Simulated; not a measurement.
# Screening in InAgTe2 (I-42d)

Wanted: ε∞ of InAgTe2 (I-42d) from perturbation theory, a sum over states and the RPA step of G0W0, with cost.

Program: an electronic-structure code. Level of theory: linear response on PBE, plane waves, PAW. Results are calculated unless marked as measured.

Most raw output is cut from this account.

In doubt: the program warns that the response may not be converged on this k-mesh (step 2), which bears on dielectric and field responses; one-shot GW on d or f shells is unsure (step 4), so the values of those runs are not to be relied on.

## (1) The starting structure

It takes space group I-42d (No. 122, tetragonal). Conventional cell: a = 6.467 Å, b = 6.467 Å, c = 12.633 Å, α = 90.00°, β = 90.00°, γ = 90.00°. Nearest to In lie 4 Te at 2.74 Å. Nearest to Ag lie 4 Te at 2.82 Å. Nearest to Te lie 2 In at 2.74 Å and 2 Ag at 2.82 Å. Farther neighbours and most contacts between anions are not listed.

Structure file:

```cif
data_structure
_symmetry_space_group_name_H-M 'P 1'
_symmetry_Int_Tables_number 1
_cell_length_a 7.7981
_cell_length_b 7.7981
_cell_length_c 7.7981
_cell_angle_alpha 131.004
_cell_angle_beta 131.004
_cell_angle_gamma 71.807
_cell_volume 264.19
loop_
_atom_site_label
_atom_site_type_symbol
_atom_site_fract_x
_atom_site_fract_y
_atom_site_fract_z
_atom_site_occupancy
In1 In 0.50000 0.50000 0.00000 1
In2 In 0.25000 0.75000 0.50000 1
Ag3 Ag 0.00000 0.00000 0.00000 1
Ag4 Ag 0.75000 0.25000 0.50000 1
Te5 Te 0.37500 0.38680 0.51180 1
Te6 Te 0.61320 0.12500 0.98820 1
Te7 Te 0.87500 0.86320 0.48820 1
Te8 Te 0.13680 0.62500 0.01180 1
```

The cell and positions come from the Crystallography Open Database and are kept as given unless a step says otherwise. Spin-orbit coupling is left out unless a step names it.

## (2) Response to a homogeneous field

The response to a uniform field gives ε∞, a yardstick for the screening that GW builds on its mesh.

This step: dielectric response by perturbation theory, PBE, plane waves, PAW; PAW set soft_1.

File input.yaml:

```yaml
crystal:
  lattice:
    - [-3.2336, 3.2336, 6.31655]
    - [3.2336, -3.2336, 6.31655]
    - [3.2336, 3.2336, -6.31655]
  atoms:
    - { symbol: In, position: [0.5, 0.5, 0.0] }
    - { symbol: In, position: [0.25, 0.75, 0.5] }
    - { symbol: Ag, position: [0.0, 0.0, 0.0] }
    - { symbol: Ag, position: [0.75, 0.25, 0.5] }
    - { symbol: Te, position: [0.375, 0.3868, 0.5118] }
    - { symbol: Te, position: [0.6132, 0.125, 0.9882] }
    - { symbol: Te, position: [0.875, 0.8632, 0.4882] }
    - { symbol: Te, position: [0.1368, 0.625, 0.0118] }
kpoints:
  mp_grid: { grid: [6, 6, 6] }
hamiltonian:
  xc: pbe
  pseudopotentials: { kind: paw, paw: { folder: soft_1 } }
scf:
  occupations: { method: fixed }
dielectric: {}
```

Launch:

```sh
$ dft run input.yaml --threads 3 --pin off --max-ram 92160MiB --backend cuda --events-out ev --progress --plain --runs-dir out --devices 1 --max-vram 13GiB
```

Run time: 4.2 min. Hardware: 1 × NVIDIA H100 80GB HBM3 (shared by 6 runs) with 3 threads of AMD EPYC 7R13 (Zen 3), shared host; peak memory 18 GiB; 11 min of CPU time.

This step gave:

- stated error of ε∞: 2.4

One over ε∞ averages 0.10, well under the quarter of exact exchange in PBE0, which by this rule of thumb may open the gap too far.

High-frequency dielectric tensor:

```
10.42  0.00  0.00
 0.00 10.42  0.00
 0.00  0.00 10.53
```

Born effective charge (e), principal values of the symmetric part by kind of site:

| atom | atoms with these values | low | middle | high | mean |
| --- | --- | --- | --- | --- | --- |
| In1 | 2 | 2.57 | 2.57 | 2.85 | 2.66 |
| Ag3 | 2 | 1.17 | 1.31 | 1.31 | 1.26 |
| Te5 | 4 | -2.66 | -1.74 | -1.49 | -1.96 |

In full for In1:

```
 2.57 -0.31  0.00
 0.31  2.57  0.00
 0.00  0.00  2.85
```

## (3) Independent-particle spectrum

The independent-particle spectrum shows where the oscillator strength lies, before excitons and local fields.

This step: independent-particle optics on PBE, plane waves, PAW; PAW set soft_1.

input.yaml, as its differences from that of step 2:

```diff
@@ -21,2 +21,4 @@
   occupations: { method: fixed }
-dielectric: {}
+  n_extra_bands: 181
+output:
+  optics: { e_range: [0, 25], de: 0.1, sigma: 0.2 }
```

It took 81 s on 1 × NVIDIA H100 80GB HBM3 (shared by 6 runs) with 3 threads; peak memory 4.3 GiB; 2.3 min of CPU time.

This step gave:

| Property | Result |
| --- | --- |
| ε∞ without local fields (xx, yy, zz) | 11.11, 11.11, 11.38 |
| electrons in the f-sum (xx, yy, zz) | 102.4, 102.4, 102.5 |
| bands in the explicit sum (the static value is completed to all bands) | 245 |

The sum gives ε∞ = 11.11 and 11.38 without local fields.

The ε₂ has structure finer than the step of the table below, so its rows give means over 1 eV, whole bins alone (the curve runs from 0 to 25 eV). Peaks (eV: height): xx=yy 2.1: 9.40, 4.2: 13.7; zz 2.0: 9.39, 3.6: 12.9, 5.4: 10.7.

Independent particles, no local fields, Gaussian width 0.2 eV. Table of ε₂ by photon energy; means over each step:

| photon energy (eV) | xx=yy | zz |
| --- | --- | --- |
| 1 | 1.99 | 2.20 |
| 2 | 7.19 | 6.95 |
| 3 | 6.85 | 7.80 |
| 4 | 11.2 | 10.4 |
| 5 | 10.1 | 8.96 |
| 6 | 6.71 | 7.42 |
| 7 | 4.44 | 4.16 |
| 8 | 2.68 | 2.78 |
| 9 | 1.86 | 2.07 |
| 10 | 1.11 | 1.13 |
| 11 | 0.793 | 0.803 |
| 12 | 0.691 | 0.684 |
| 13 | 0.661 | 0.692 |
| 14 | 0.588 | 0.583 |
| 15 | 0.488 | 0.509 |
| 16 | 0.430 | 0.436 |
| 17 | 0.414 | 0.388 |
| 18 | 0.407 | 0.431 |
| 19 | 0.411 | 0.431 |
| 20 | 0.376 | 0.363 |
| 21 | 0.285 | 0.281 |
| 22 | 0.265 | 0.260 |
| 23 | 0.252 | 0.256 |
| 24 | 0.240 | 0.237 |

Independent particles, no local fields, Gaussian width 0.2 eV. Loss function against photon energy; read off at these points:

| photon energy (eV) | xx=yy | zz |
| --- | --- | --- |
| 0.00 | 0 | 0 |
| 0.50 | 0.00360 | 0.00682 |
| 1.00 | 0.0137 | 0.0150 |
| 1.50 | 0.0190 | 0.0195 |
| 2.00 | 0.0415 | 0.0464 |
| 2.50 | 0.0678 | 0.0594 |
| 3.00 | 0.0656 | 0.0496 |
| 3.50 | 0.0602 | 0.0569 |
| 4.00 | 0.0559 | 0.0920 |
| 4.50 | 0.0780 | 0.110 |
| 5.00 | 0.101 | 0.109 |
| 5.50 | 0.119 | 0.0970 |
| 6.00 | 0.140 | 0.125 |
| 6.50 | 0.154 | 0.147 |
| 7.00 | 0.165 | 0.186 |
| 7.50 | 0.206 | 0.220 |
| 8.00 | 0.244 | 0.265 |
| 8.50 | 0.291 | 0.303 |
| 9.00 | 0.311 | 0.295 |
| 9.50 | 0.373 | 0.348 |
| 10.00 | 0.495 | 0.475 |
| 10.50 | 0.667 | 0.644 |
| 11.00 | 0.912 | 0.900 |
| 11.50 | 1.20 | 1.17 |
| 12.00 | 1.42 | 1.45 |
| 12.50 | 1.47 | 1.46 |
| 13.00 | 1.48 | 1.36 |
| 13.50 | 1.59 | 1.58 |
| 13.60 | 1.58 | 1.60 |
| 14.00 | 1.53 | 1.58 |
| 14.50 | 1.63 | 1.53 |
| 14.60 | 1.64 | 1.56 |
| 15.00 | 1.54 | 1.53 |
| 15.50 | 1.43 | 1.42 |
| 16.00 | 1.21 | 1.32 |
| 16.50 | 1.10 | 1.16 |
| 17.00 | 0.997 | 0.915 |
| 17.50 | 0.879 | 0.811 |
| 18.00 | 0.898 | 0.893 |
| 18.50 | 0.773 | 0.796 |
| 19.00 | 0.808 | 0.850 |
| 19.50 | 0.793 | 0.843 |
| 20.00 | 0.814 | 0.832 |
| 20.50 | 0.753 | 0.730 |
| 21.00 | 0.610 | 0.604 |
| 21.50 | 0.520 | 0.512 |
| 22.00 | 0.488 | 0.472 |
| 22.50 | 0.449 | 0.443 |
| 23.00 | 0.423 | 0.428 |
| 23.50 | 0.381 | 0.388 |
| 24.00 | 0.343 | 0.337 |
| 24.50 | 0.355 | 0.353 |
| 25.00 | 0.372 | 0.358 |

Independent particles, no local fields, Gaussian width 0.2 eV. Table of ε₁ by photon energy:

| photon energy (eV) | xx=yy | zz |
| --- | --- | --- |
| 0 | 11.1 | 11.3 |
| 1 | 12.0 | 11.8 |
| 2 | 11.7 | 10.7 |
| 3 | 7.55 | 9.66 |
| 4 | 8.52 | 2.85 |
| 5 | -0.845 | 2.90 |
| 6 | -1.77 | -2.18 |
| 7 | -2.56 | -2.27 |
| 8 | -1.95 | -1.70 |
| 9 | -1.58 | -1.61 |
| 10 | -1.01 | -1.05 |
| 11 | -0.498 | -0.503 |
| 12 | -0.125 | -0.108 |
| 13 | 0.0499 | 0.0789 |
| 14 | 0.178 | 0.171 |
| 15 | 0.279 | 0.275 |
| 16 | 0.414 | 0.375 |
| 17 | 0.493 | 0.517 |
| 18 | 0.534 | 0.543 |
| 19 | 0.588 | 0.572 |
| 20 | 0.564 | 0.549 |
| 21 | 0.614 | 0.620 |
| 22 | 0.688 | 0.694 |
| 23 | 0.732 | 0.729 |
| 24 | 0.792 | 0.792 |
| 25 | 0.807 | 0.815 |

## (4) RPA screening from the G0W0 run

Now the one-shot GW correction: screening in the RPA, then the self-energy of the levels asked for. This step takes PAW set soft_1 files.

This step: G0W0 on PBE, plane waves, PAW; PAW set soft_1.

input.yaml, as its differences from that of step 3:

```diff
@@ -15,3 +15,3 @@
 kpoints:
-  mp_grid: { grid: [6, 6, 6] }
+  mp_grid: { grid: [4, 4, 4] }
 hamiltonian:
@@ -21,4 +21,7 @@
   occupations: { method: fixed }
-  n_extra_bands: 181
-output:
-  optics: { e_range: [0, 25], de: 0.1, sigma: 0.2 }
+gw:
+  n_empty_bands: 993
+  ecut_chi: 140.0
+  qp_bands: [v2, c2]
+  qp_kpoints: band_edges
+  screening: { model: contour_deformation }
```

Run time: 3.1 min. Hardware: 1 × NVIDIA H100 80GB HBM3 (shared by 6 runs) with 3 threads; peak memory 4.9 GiB.

This step gave:

- bands summed: 1057
- RPA ε∞ on this mesh (eigenvalues): 19.94, 19.94, 29.12
- plane waves in the screening matrix: 1009
- G0W0 gap on the mesh: 0.9129 eV
- k of the valence top: 0, 0, 0
- k of the conduction bottom: 0, 0, 0
- starting gap on the mesh: 0.4179 eV
- least direct G0W0 gap on the computed points: 0.9129 eV

The gap on the mesh goes from 0.42 eV to 0.91 eV, a correction of +0.50 eV. Between the two edge states, bare exchange in place of the xc potential would open the gap by 5.61 eV, and correlation takes back 5.12 eV.

Mean over the mesh in bins of 0.25 1/Å. The static inverse dielectric function, diagonal by length of q+G:

| length of q+G (Å⁻¹) | static inverse dielectric function, diagonal |
| --- | --- |
| 0.29 | 0.145 |
| 0.52 | 0.209 |
| 0.76 | 0.287 |
| 1.01 | 0.370 |
| 1.27 | 0.454 |
| 1.51 | 0.530 |
| 1.76 | 0.602 |
| 2.01 | 0.664 |
| 2.25 | 0.714 |
| 2.50 | 0.757 |
| 2.75 | 0.795 |
| 3.00 | 0.828 |
| 3.25 | 0.857 |
| 3.50 | 0.882 |
| 3.75 | 0.903 |
| 4.00 | 0.921 |
| 4.25 | 0.935 |
| 4.50 | 0.946 |
| 4.75 | 0.955 |
| 5.00 | 0.963 |
| 5.25 | 0.970 |
| 5.50 | 0.975 |
| 5.75 | 0.980 |
| 5.97 | 0.983 |

## (5) The values together

Times are wall times on 1 × NVIDIA H100 80GB HBM3 (shared by 6 runs) with 3 threads of AMD EPYC 7R13 (Zen 3), shared host, good to a factor of about two.

| method | mesh | ε∞, low | middle | high | mean | time |
| --- | --- | --- | --- | --- | --- | --- |
| perturbation theory (local fields and xc kernel) | 6×6×6 (response on 1200 points) | 10.42 | 10.42 | 10.53 | 10.46 | 4.2 min |
| sum over states (no local fields) | 6×6×6 | 11.11 | 11.11 | 11.38 | 11.20 | 81 s |
| RPA with local fields, on the GW mesh | 4×4×4 | 19.94 | 19.94 | 29.12 | 23.00 | 3.1 min |

## (6) What came out

| Item | Value |
| --- | --- |
| perturbation theory (local fields and xc kernel) | 10.42, 10.42, 10.53 |
| sum over states (no local fields) | 11.11, 11.11, 11.38 |
| RPA with local fields, on the GW mesh | 19.94, 19.94, 29.12 |

Mean Born effective charge: In1 2.66, Ag3 1.26, Te5 -1.96 e. Distinct peaks of the ε₂ (xx=yy) stand at 2.1 and 4.2 eV; the one at 4.2 eV is strongest. The loss function (xx=yy) has its highest peak at 14.6 eV. The sum without local fields gives 11.20 in the mean against 10.46 by perturbation theory; local fields lower ε∞ and the xc kernel gives part of it back, though the sum also carries the error of its own mesh. The RPA values on the 4×4×4 mesh average 2.20 times those of perturbation theory (means 23.00 and 10.46, which can hide unlike anisotropies). Without the xc kernel RPA should lie a little lower; it lies higher here. Perturbation theory sums its response on a denser mesh of its own, so the coarser sum of the GW run is the likely cause. Ions are clamped, so the lattice part of the static constant is not in these numbers.

[Paths, hosts, dates, memory and timing lines, banners, echoed tables and standing remarks are left out of the program output.]

[Logs are printed without paths, hosts, clocks, repeated set-up lines and the standing remarks that a program may print on its own settings, such as how far it seeks lower states.]

[Runs of the session that timed out or met a known fault of the program may be left out.]

[Cells called generated may have been cut or substituted from an entry of the Crystallography Open Database or the Materials Project.]

[Hosts, paths, dates, database ids (printed as entryN), source tags and the programs' standing remarks are cut or masked in the printed files.]
